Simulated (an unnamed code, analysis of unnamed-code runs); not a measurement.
**Where V_Li-O_Cl puts its levels in the gap of LiCl (Fm-3m)**

Aim: at which Fermi levels does V_Li-O_Cl in LiCl (Fm-3m) change its charge? The model is a cell of 54 host atoms with 1 site emptied and 1 O put on a site of the host.

Method: place-levels on PBE runs: charge-transition levels and formation energies with image-charge correction and potential alignment at the atomic sites; PAW set soft_1, in the unnamed code.

## 1. Set-up

The cell holds 53 atoms: 26 Li, 26 Cl and 1 O. Its edges and angles: a = 10.923 Å, b = 10.923 Å, c = 10.923 Å, α = 60.0°, β = 60.0°, γ = 60.0°. It derives from LiCl (space group Fm-3m). Nearest the centre at fractional (0.583, 0.583, 0.417): O28 at 1.29 Å, Cl32 at 2.88 Å, Cl44 at 2.88 Å, Li35 at 2.88 Å, Li47 at 2.88 Å, Cl34 at 2.88 Å, Cl46 at 2.88 Å, Li45 at 2.88 Å.

Structure file:

```xyz
53
Lattice="0.0000 7.7238 7.7238 7.7238 0.0000 7.7238 7.7238 7.7238 0.0000" Properties=species:S:1:pos:R:3 pbc="T T T"
Li    0.0000    0.0000    0.0000
Cl    2.5746    2.5746    2.5746
Li    2.5746    2.5746    0.0000
Cl    5.1492    5.1492    2.5746
Li    5.1492    5.1492    0.0000
Cl    7.7238    7.7238    2.5746
Li    2.5746    0.0000    2.5746
Cl    5.1492    2.5746    5.1492
Li    5.1492    2.5746    2.5746
Cl    7.7238    5.1492    5.1492
Li    7.7238    5.1492    2.5746
Cl   10.2984    7.7238    5.1492
Li    5.1492    0.0000    5.1492
Cl    7.7238    2.5746    7.7238
Li    7.7238    2.5746    5.1492
Cl   10.2984    5.1492    7.7238
Li   10.2984    5.1492    5.1492
Cl   12.8730    7.7238    7.7238
Li    0.0000    2.5746    2.5746
Cl    2.5746    5.1492    5.1492
Li    2.5746    5.1492    2.5746
Cl    5.1492    7.7238    5.1492
Li    5.1492    7.7238    2.5746
Cl    7.7238   10.2984    5.1492
Li    2.5746    2.5746    5.1492
Cl    5.1492    5.1492    7.7238
Li    5.1492    5.1492    5.1492
O     7.7238    7.7238    7.7238
Li    7.7238    7.7238    5.1492
Cl   10.2984   10.2984    7.7238
Li    5.1492    2.5746    7.7238
Cl    7.7238    5.1492   10.2984
Li    7.7238    5.1492    7.7238
Cl   10.2984    7.7238   10.2984
Li   10.2984    7.7238    7.7238
Cl   12.8730   10.2984   10.2984
Li    0.0000    5.1492    5.1492
Cl    2.5746    7.7238    7.7238
Li    2.5746    7.7238    5.1492
Cl    5.1492   10.2984    7.7238
Li    5.1492   10.2984    5.1492
Cl    7.7238   12.8730    7.7238
Li    2.5746    5.1492    7.7238
Cl    5.1492    7.7238   10.2984
Li    5.1492    7.7238    7.7238
Cl    7.7238   10.2984   10.2984
Li    7.7238   10.2984    7.7238
Cl   10.2984   12.8730   10.2984
Li    5.1492    5.1492   10.2984
Cl    7.7238    7.7238   12.8730
Cl   10.2984   10.2984   12.8730
Li   10.2984   10.2984   10.2984
Cl   12.8730   12.8730   12.8730
```

Known beforehand: the electronic dielectric constant, 3.15, and the static one, 9.35, computed on the host (DFPT, PBEsol, on the LDA cell), and a cell off the functional's own equilibrium shifts the ionic part.

The cell's shortest repeat is 10.9 Å.

## 2. Charge states

A transition level is the Fermi level at which two charge states cost the same, so each charge needs its own total energy, at its own relaxed structure.

Each atom starts 0.05 Å or so off its site in a random direction: a symmetric start keeps its symmetry, and would miss off-centre moves and Jahn–Teller distortions. Forces are taken at the zone centre alone. The cell holds 1 electron fewer than the neutral one, with a uniform background that keeps it neutral on the whole. The electron count is odd, so at least one spin is unpaired; this run locks the moment at 1 μB.

The sampling was tested on the host first: at the k-points planned (1x1x1 Gamma-centred) its energy lies 0.025 eV an atom from the dense-mesh value, so the final energies take a denser sampling.

One of the inputs; charge, spin and start change from state to state.

File qp1_M1.relax_smeared/input.yaml:

```yaml
crystal:
  lattice:
    - [0.0, 2.57460719, 2.57460719]
    - [2.57460719, 0.0, 2.57460719]
    - [2.57460719, 2.57460719, 0.0]
  atoms:
    - { symbol: Li, position: [0.0, 0.0, 0.0] }
    - { symbol: Cl, position: [0.5, 0.5, 0.5] }
  supercell: [3, 3, 3]
  defects: [{ vacancy: 50 }, { substitution: { at: 27, symbol: O } }]
total_charge: 1
basis:
  ecutwfc: 420
  xc_grid: 2
hamiltonian:
  xc: pbe
  pseudopotentials: { kind: paw, paw: { folder: soft_1 } }
kpoints:
  mp_grid: { grid: [1, 1, 1] }
magnetization:
  spin_polarized: true
  initial_magnetization: 1
  spin_locking: { lock_magnetization: hard }
scf:
  occupations: { method: fermi_dirac, width: 0.01 }
  max_iter: 60
output:
  forces: true
  charged_corrections:
    epsilon: 3.15
    static_epsilon: 9.35
    defect_position: [0.583333, 0.583333, 0.416667]
relax:
  f_tol: 0.01
  max_steps: 80
  random_displacement: { amplitude: 0.05, seed: 6706 }
checkpoint:
  write: "../qp1_M1.relax_smeared.run"
  compress: false
  write_wavefunctions: true
  write_every: 100000
```

Run with:

```
> dft run input.yaml --threads 4 --pin off --max-ram 7536MiB --backend cpu --events-out ev --progress --plain --runs-dir out
```

The relaxed structure is kept and the sampling changed to a 2×2×2 shifted mesh.

The run of this state that the levels use, under PBE:

File qp1_M1.point/input.yaml:

```yaml
crystal:
  checkpoint: "../qp1_M1.relax_smeared.run"
  host: checkpoint
total_charge: 1
basis:
  ecutwfc: 420
  xc_grid: 2
hamiltonian:
  xc: pbe
  pseudopotentials: { kind: paw, paw: { folder: soft_1 } }
kpoints:
  mp_grid: { grid: [2, 2, 2], shift: [0.5, 0.5, 0.5] }
magnetization:
  spin_polarized: true
  initial_magnetization: 1
  spin_locking: { lock_magnetization: hard }
scf:
  occupations: { method: fermi_dirac, width: 0.01 }
  max_iter: 60
output:
  forces: true
  eigenvalues: true
  charged_corrections:
    epsilon: 3.15
    static_epsilon: 9.35
    defect_position: [0.583333, 0.583333, 0.416667]
  eigenstates: { localisation: true }
  populations: true
  efg: {}
checkpoint:
  read: "../qp1_M1.relax_smeared.run"
  write: "../qp1_M1.point.run"
  compress: false
  write_wavefunctions: false
  write_every: 100000
```

Relaxations under PBE at the zone centre alone; times on 4 threads of Arm Neoverse V1, shared host:

```csv
charge,moment (μB),occupations,outcome,steps,largest displacement against the far atoms (Å),time
0,0,fermi-dirac,converged,10,0.60,65 s
0,2,fermi-dirac,converged,16,0.59,3.4 min
+1,1,fermi-dirac,converged,8,0.54,2.1 min
```

Single points under PBE at a 2×2×2 shifted mesh; times on 4 threads of Arm Neoverse V1, shared host:

```
charge  moment (μB)  occupations    outcome     time
     0            0  fermi-dirac  converged     64 s
     0            2  fermi-dirac  converged  2.7 min
    +1            1  fermi-dirac  converged  2.2 min
```

Distances (Å) from the ideal centre to the nearest atoms after relaxation with PBE:

```
charge  moment (μB)      1.       2.       3.       4.       5.       6.
     0            0  O 1.53  Li 2.34  Li 2.35  Li 2.35  Li 2.36  Cl 2.94
     0            2  O 1.44  Li 2.34  Li 2.36  Li 2.82  Cl 2.92  Cl 2.92
    +1            1  O 1.31  Li 2.38  Li 2.39  Li 2.39  Li 2.39  Cl 2.93
```

## 3. Placing the levels, PBE

A charged cell interacts with its images and the background, and its potential has another zero than the host's. place-levels removes the first by a point-charge model, screened by the static dielectric constant since the ions have relaxed around the charge, and the second by comparing potentials at atoms far from the defect.

The host is a run of the defect-free crystal in the same cutoffs, grids and k-points, so that basis and sampling errors cancel in part in the differences. The host is run in a cell of 2 atoms on a matching mesh. Its band edges are searched through the zone by a band path, so the gap is smaller than, or equal to, that on the mesh. Chemical potentials are energies per atom of Li (bcc), Cl (Cl2 molecule) and O (O2 molecule), run with the same functional and cutoff.

File levels.point.yaml:

```yaml
host:
  run: host.point.run
states: [q0.point.run, q0_M2.point.run, qp1_M1.point.run]
geometry_from:
  q0.point.run: q0.relax_smeared.run
  q0_M2.point.run: q0_M2.relax_smeared.run
  qp1_M1.point.run: qp1_M1.relax_smeared.run
chemical_potentials:
  Li:
    energy: -204.686116
    dataset: <sha256 of the dataset>
  Cl:
    energy: -1079.444131
    dataset: "<sha256 of the dataset>"
  O:
    energy: -564.975157
    dataset: <sha256 of the dataset>
epsilon: 3.15
static_epsilon: 9.35
vertical:
  - { from: qp1_M1.point.run, to: qp1_M1.point_neutral.run }
```

Run with:

```
> dft place-levels levels.point.yaml -- --threads 4 --pin off --max-ram 7536MiB
```

Numbers of over 12 decimals in the logs are rounded to 6 here.

The program printed:

```text
[... repeated set-up lines and file paths are left out, and long positions are rounded to six places ...]
(+1/0) 0.135 eV beneath the valence edge, in the valence band
formation energy of charge +1: +7.047 eV with the Fermi level at the valence edge
formation energy of charge 0: +6.912 eV with the Fermi level at the valence edge
vertical +1 to 0: no energy, since no alignment is typed
  the change from vertical[0].from (qp1_M1.point.run) to vertical[0].to (qp1_M1.point_neutral.run): by its potential at epsilon 3.15 it stands at 0.751 0.750 0.267, with an rms radius of about 4.9 Å (2.8 2.8 2.8 Å across the planes of the cell's vectors); [...]
  edges by pbe, gap 6.263 eV; the host is sampled to repeats of 21.85 Å
  the defect's cells are sampled to repeats of 21.85 Å, like sampling
  charge +1: -34046.9394 eV with its correction of -0.137 eV, at epsilon 9.35, aligned at sites: -0.3652 eV, mean over 10 atomic sites at or beyond 5.46 Å from the defect at [0.5833, 0.5833, 0.4167], with +0.000000 for the charge's moments and without [...]
  states[2] (qp1_M1.point.run): levels filled in part (TS 0.007 eV): its energy is of no whole electron's
  charge 0: +0.000 eV for its dipole among its images, +0.542 omitted
  states[1] (q0_M2.point.run): levels filled in part (TS 0.006 eV): its energy is of no whole electron's
  charge 0: states[0] (q0.point.run) stands 0.447 eV higher, with a moment of 0.00 μB against 2.00
  states[0] (q0.point.run): levels filled in part (TS 0.016 eV): its energy is of no whole electron's
  of states[2] (qp1_M1.point.run): it parts from the run at its places by a charge that spreads by about 2.8 Å along one vector (1.5 Å or more is wide), by its potential at epsilon 3.15, taken for that of held ions (one typed too small widens it), where the [...]
  of states[1] (q0_M2.point.run): its alignment with the host at atomic sites is doubtful: the cell is too small to show whether the defect's potential has decayed: take a larger one; [...]
  of states[0] (q0.point.run): its alignment with the host at atomic sites is doubtful: the cell is too small to show whether the defect's potential has decayed: take a larger one; [...]
  vertical[0].from (qp1_M1.point.run): levels filled in part (TS 0.007 eV): its energy is of no whole electron's
  of vertical[0].from (qp1_M1.point.run): its moments are held at its close (magnetization.spin_locking), by a field of 0.002 eV a Bohr magneton, and its energy and levels are of the state that this holds: a run that lets them go can end lower; [...]
  vertical[0].to (qp1_M1.point_neutral.run): levels filled in part (TS 0.017 eV): its energy is of no whole electron's
```

Elapsed: 0.27 s, on 4 threads of Arm Neoverse V1, shared host.

Levels between the charges placed, in eV above the valence top:

```csv
,gap (eV),(+1/0)
PBE,6.26,-0.13
```

Corrections by state:

| charge | moment (μB) | image terms and alignment (eV) | band filling (eV) | ε used | over the lowest of its charge, as the program ranks them, band filling apart (eV) |
| --- | --- | --- | --- | --- | --- |
| +1 | 1.0 | -0.137 | - | 9.35 | 0.000 |
| 0 | 2.0 | 0.000 | - | - | 0.000 |
| 0 | 0.0 | 0.000 | - | - | 0.447 |

The charged structures listed were also run neutral, and place-levels reads from each pair, by the potential or the spins, how wide the charge is by which they differ; that can be the carrier of either run.

```
charge  rms radius (Å)  spread where it is widest against the cell (Å)  wide from (Å)  reading
    +1             4.9                                            2.84           1.54     wide
```

The neutral runs of these pairs need not share the spin of the lowest neutral state, and very wide values only mean spread over the cell.

From the program's caveats on the states, each cut to its opening words:

- charge +1 (1 μB): it parts from the run at its places by a charge that spreads by about 2.8 Å along one vector (1.5 Å or more is wide), by its potential at epsilon 3.15, taken [...]
- charge +1 (1 μB), 0 (2 μB), 0: its alignment with the host at atomic sites is doubtful: the cell is too small to show whether the defect's potential has decayed: take a larger one
- charge +1 (1 μB): the far atoms show a dipole or second moment of the defect's charge, for which the correction takes or leaves out 0.287 eV: further moments aren't read, and [...]
- charge +1 (1 μB): its moments are held at its close (magnetization.spin_locking), by a field of 0.002 eV a Bohr magneton, and its energy and levels are of the state that this [...]
- charge 0 (2 μB): the far atoms show a dipole or second moment of the defect's charge, for which the correction takes or leaves out 0.542 eV: further moments aren't read, and [...]
- charge 0: the far atoms show a dipole or second moment of the defect's charge, for which the correction takes or leaves out 0.252 eV: further moments aren't read, and [...]

Formation energies (eV), elemental references (Δμ(Li) = 0.00 eV, Δμ(Cl) = 0.00 eV, Δμ(O) = 0.00 eV):

```csv
charge,Fermi level at the valence top,at the conduction bottom
+1,7.05,13.31
0,6.91,6.91
```

## 4. Effect of the sampling

The relaxations' own energies give the levels at their sampling, for comparison.

File levels.relax_mesh.yaml:

```yaml
host:
  run: host.relax.run
states: [q0.relax_smeared.run, q0_M2.relax_smeared.run, qp1_M1.relax_smeared.run]
chemical_potentials:
  Li:
    energy: -204.686116
    dataset: <sha256 of the dataset>
  Cl:
    energy: -1079.444131
    dataset: "<sha256 of the dataset>"
  O:
    energy: -564.975157
    dataset: <sha256 of the dataset>
```

Run with:

```
> dft place-levels levels.relax_mesh.yaml -- --threads 4 --pin off --max-ram 7536MiB
```

The program printed:

```text
(+1/0) 0.086 eV beneath the valence edge, in the valence band
formation energy of charge +1: +6.776 eV with the Fermi level at the valence edge
formation energy of charge 0: +6.690 eV with the Fermi level at the valence edge
  edges by pbe, gap 6.249 eV; the host is sampled to repeats of 10.92 Å
[... the lines on each state left out ...]
```

Run time: 0.11 s. Hardware: 4 threads.

Levels between neighbouring charges, in eV above the valence top:

|  | gap (eV) | (+1/0) |
| --- | --- | --- |
| the zone centre alone | 6.25 | -0.09 |
| a 2×2×2 shifted mesh | 6.26 | -0.13 |

Going from the zone centre alone to a 2×2×2 shifted mesh moves the levels that carry no band-filling term by up to 0.05 eV and formation energies against the elements by up to 0.27 eV.

## 5. Results

| Quantity | Value |
| --- | --- |
| gap of the host | 6.26 eV (PBE) |
| level (plus 1/0) | 0.13 eV below the valence top |
| lowest of the charges placed, just above the valence top (0.02 eV) | 0 |
| lowest of the charges placed, just below the conduction bottom (0.02 eV) | 0 |
| lowest formation energy at mid-gap of the charges run, elemental references | 6.91 eV |

In words: Of the charges placed (0 and +1), 0 is the lowest from 0.02 eV above the valence top to 0.02 eV below the conduction bottom, a gap of 6.26 eV. (+1/0) lies 0.13 eV from a band edge, less than the doubt on such levels. Charges below 0 were not placed, so these runs say nothing of levels that involve them. States placed: +1 at 1 μB; 0 at 2 μB and 0 μB. Other spin states or structures, where not listed, weren't placed. O is taken at its element; compounds, which aren't counted here, bound the chemical potentials and would shift these formation energies. Going from the zone centre alone to a 2×2×2 shifted mesh moves the levels that carry no band-filling term by up to 0.05 eV and formation energies against the elements by up to 0.27 eV. The program doubts the alignment of potentials for at least one state, a sign that the cell is small. Limits: PBE makes the gap too small and tends to spread out bound carriers; where a gas molecule sets a chemical potential or the host's formation energy, its binding is uncorrected.

[Logs are printed without paths, hosts, clocks, repeated set-up lines and the standing remarks that a program may print on its own settings, such as how far it seeks lower states.]

[Hosts, paths, dates, database ids (printed as entryN), source tags and the programs' standing remarks are cut or masked in the printed files.]

[Where a table of states has a column of steps, it counts the stored structures, which are thinned; the runs took as many ionic steps or more.]

[A defect's name tells the site on which it was built; relaxed atoms can leave that site.]

[For some hosts the program warned that the k-mesh of the response run may be too coarse for force constants and the static dielectric constant; such warnings are not shown here.]
